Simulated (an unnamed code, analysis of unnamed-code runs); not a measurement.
# RbIO3 (R3m), nudged elastic band: V_O hop (3.2 Å) (q = +2), part 2 of 4

Aim: the barrier of one jump in RbIO3 (R3m) at charge +2: V_O hop (3.2 Å). The model is a cell of 40 host atoms with 1 O taken out; O is the atom that moves.

unnamed code; plane-wave PAW DFT, PBEsol; nudged elastic band between two relaxed defect structures at fixed charge in a uniform background.

So far. Step 2 (Relaxation of the start point, charge +2): Among the atoms that came to bonding distance: O37–I36 2.00 Å (from 2.67).

## 3. Relaxation of the end point, charge +2

Level of this step: plane-wave PAW DFT, PBEsol; relaxation of all atoms of a defect supercell at fixed charge in a uniform background (unnamed code).

The end point is relaxed in the same cell and settings, so that the two energies compare.

Input file qp2.end/input.yaml:

```yaml
crystal:
  lattice:
    - [6.3097454, 3.64293324, 5.22176751]
    - [-6.3097454, 3.64293324, 5.22176751]
    - [0.0, -7.28586638, 5.22176758]
  atoms:
    - { symbol: Rb, position: [0.2571769, 0.2571769, 0.2571769] }
    - { symbol: I, position: [0.00137521, 0.00137521, 0.00137521] }
[... 3 atom lines left out ...]
    - { symbol: Rb, position: [0.2571769, 0.2571769, 0.7571769] }
[... 13 atom lines left out ...]
    - { symbol: O, position: [0.29807874, 0.51960958, 0.51960958] }
[... 2 atom lines left out ...]
    - { symbol: O, position: [0.51960958, 0.29807874, 0.01960958] }
[... 2 atom lines left out ...]
    - { symbol: Rb, position: [0.7571769, 0.2571769, 0.7571769] }
[... 1 atom line left out ...]
    - { symbol: O, position: [0.51960958, 0.01960958, 0.79807874] }
[... 2 atom lines left out ...]
    - { symbol: I, position: [0.50137521, 0.50137521, 0.00137521] }
[... 1 atom line left out ...]
    - { symbol: O, position: [0.51960958, 0.51960958, 0.29807874] }
[... 1 atom line left out ...]
    - { symbol: Rb, position: [0.7571769, 0.7571769, 0.7571769] }
    - { symbol: I, position: [0.50137521, 0.50137521, 0.50137521] }
    - { symbol: O, position: [0.51960958, 0.79807874, 0.51960958] }
    - { symbol: O, position: [0.518266, 0.300971, 0.518266] }
    - { symbol: O, position: [0.79807874, 0.51960958, 0.51960958] }
total_charge: 2
basis:
  ecutwfc: 420
  xc_grid: 2
hamiltonian:
  xc: pbesol
kpoints:
  mp_grid: { grid: [1, 1, 1], shift: [0.25, 0.25, 0.25] }
scf:
  occupations: { method: fixed }
  max_iter: 80
output:
  forces: true
relax:
  f_tol: 0.02
  max_steps: 70
  random_displacement: { amplitude: 0.03, seed: 4736 }
```

On the command line:

```sh
dft run input.yaml --threads 4 --pin off --max-ram 7536MiB --backend cpu --events-out ev --progress --plain --runs-dir out
```

Numbers of over 12 decimals in the logs are rounded to 6 here.

The log of the run:

```text
[...]
Crystal: 39 atoms, lattice volume = 720.165 Å³
Basis set: ecut = 420 eV, 14075 PW (Γ), exchange–correlation on 120×120×120 points (8 copies of the dense FFT grid, shifted against one another)
Bands: 211, of which v1, the nominal top of the filled ones, is band 172 counted from 1 (171 counted from 0)
Symmetry: 1 space group operations
k-points: 1
[...]
SCF iter   1: F=—  HF=-98086.172105 eV  |F-HF|=—  |Δ(HF+E_count)|=         —  Δρ=2.11e-2  dr2=7.62e0  ethr=1.77e-3  ⟨swp⟩=5.0  Hψ=806  notcnv=0  defer=33
[...]
SCF iter  16: F=-98084.097108 eV  HF=-98084.097108 eV  |F-HF|=7.95e-8  |Δ(HF+E_count)|=   1.55e-6  Δρ=5.55e-6  dr2=3.08e-7  ethr=2.91e-9  ⟨swp⟩=3.0  Hψ=551  notcnv=0
SCF 1 converged in 16 iterations: F = -98084.097108 eV  dr2 = 3.08e-7
[...]
- { symbol: I, position: [-0.006805, 0.501509, 0.001740] }
    - { symbol: O, position: [0.017414, 0.796507, 0.018611] }
    - { symbol: O, position: [0.002154, 0.521692, 0.299366] }
[...]
- { symbol: Rb, position: [0.245140, 0.766352, 0.759943] }
    - { symbol: I, position: [-0.010100, 0.501949, 0.502457] }
[...]
- { symbol: Rb, position: [0.768464, 0.240833, 0.260354] }
    - { symbol: I, position: [0.501302, -0.006477, 0.001588] }
[...]
- { symbol: Rb, position: [0.766261, 0.245428, 0.759961] }
    - { symbol: I, position: [0.501727, -0.009890, 0.502418] }
[...]
- { symbol: Rb, position: [0.774513, 0.774764, 0.258151] }
    - { symbol: I, position: [0.511712, 0.512095, 0.045522] }
[...]
- { symbol: O, position: [0.787672, 0.521917, 0.005111] }
    - { symbol: Rb, position: [0.770479, 0.770654, 0.760441] }
    - { symbol: I, position: [0.509997, 0.510395, 0.483254] }
    - { symbol: O, position: [0.520966, 0.785888, 0.529033] }
    - { symbol: O, position: [0.526392, 0.309229, 0.495892] }
    - { symbol: O, position: [0.785644, 0.521275, 0.528620] }
[key lines of the parts left out:]
SCF converged after 3 iterations
Free energy (F): -98085.680282 eV
Fermi energy:    5.183870 eV
```

Elapsed: 68 s, on 4 threads of Arm Neoverse V2, shared host; peak memory 1 GiB; 4.3 min of CPU time.

The steps of the relaxation:

| step | energy less that of the first step (eV) | largest force component (eV/Å) |
| --- | --- | --- |
| 1 | 0.0000 | 2.1940 |
| 2 | -0.8550 | 1.3012 |
| 3 | -1.3265 | 1.6013 |
| 4 | -1.4856 | 0.6478 |
| 5 | -1.4937 | 0.2669 |
| 6 | -1.4983 | 0.3358 |
| 7 | -1.5725 | 0.0962 |
| 8 | -1.5794 | 0.0710 |
| 9 | -1.5822 | 0.0157 |
| 10 | -1.5822 | 0.0157 |
| 11 | -1.5830 | 0.0247 |
| 12 | -1.5832 | 0.0189 |
| 13 | -1.5832 | 0.0189 |

The atoms that moved most (Å, from the sites as typed, ahead of the random displacement):

| atom | dx | dy | dz | length |
| --- | --- | --- | --- | --- |
| I31 | -0.001 | -0.244 | 0.341 | 0.419 |
| O33 | -0.011 | 0.407 | 0.050 | 0.410 |
| O20 | 0.024 | 0.231 | -0.024 | 0.234 |
| O38 | 0.000 | 0.224 | -0.031 | 0.226 |
| Rb30 | 0.000 | 0.121 | 0.188 | 0.224 |
| I36 | -0.001 | 0.197 | -0.002 | 0.197 |
| O23 | -0.029 | -0.027 | 0.188 | 0.192 |
| O15 | 0.026 | -0.016 | 0.182 | 0.185 |

Neighbours of O38 at the end:

| atom | distance (Å) |
| --- | --- |
| I36 | 1.810 |
| O20 | 2.745 |
| I27 | 2.871 |
| O33 | 2.936 |
| O39 | 3.033 |
| Rb21 | 3.076 |
| Rb26 | 3.256 |
| O24 | 3.284 |

Among the atoms that came to bonding distance: O33–I31 2.00 Å (from 2.67).

This step gave:

```
free energy                                                                                       : -98085.6803 eV
largest move from the ideal geometry of this structure, a common shift of the far atoms taken out : 0.4183 Å
```

The relaxation gained 1.583 eV and ended with a largest force component of 0.019 eV/Å. The end lies within 1 meV of the start.

(Continued in part 3 of 4.)

[Logs are printed without paths, hosts, clocks, repeated set-up lines and the standing remarks that a program may print on its own settings, such as how far it seeks lower states.]

[Hosts, paths, dates, database ids (printed as entryN), source tags and the programs' standing remarks are cut or masked in the printed files.]
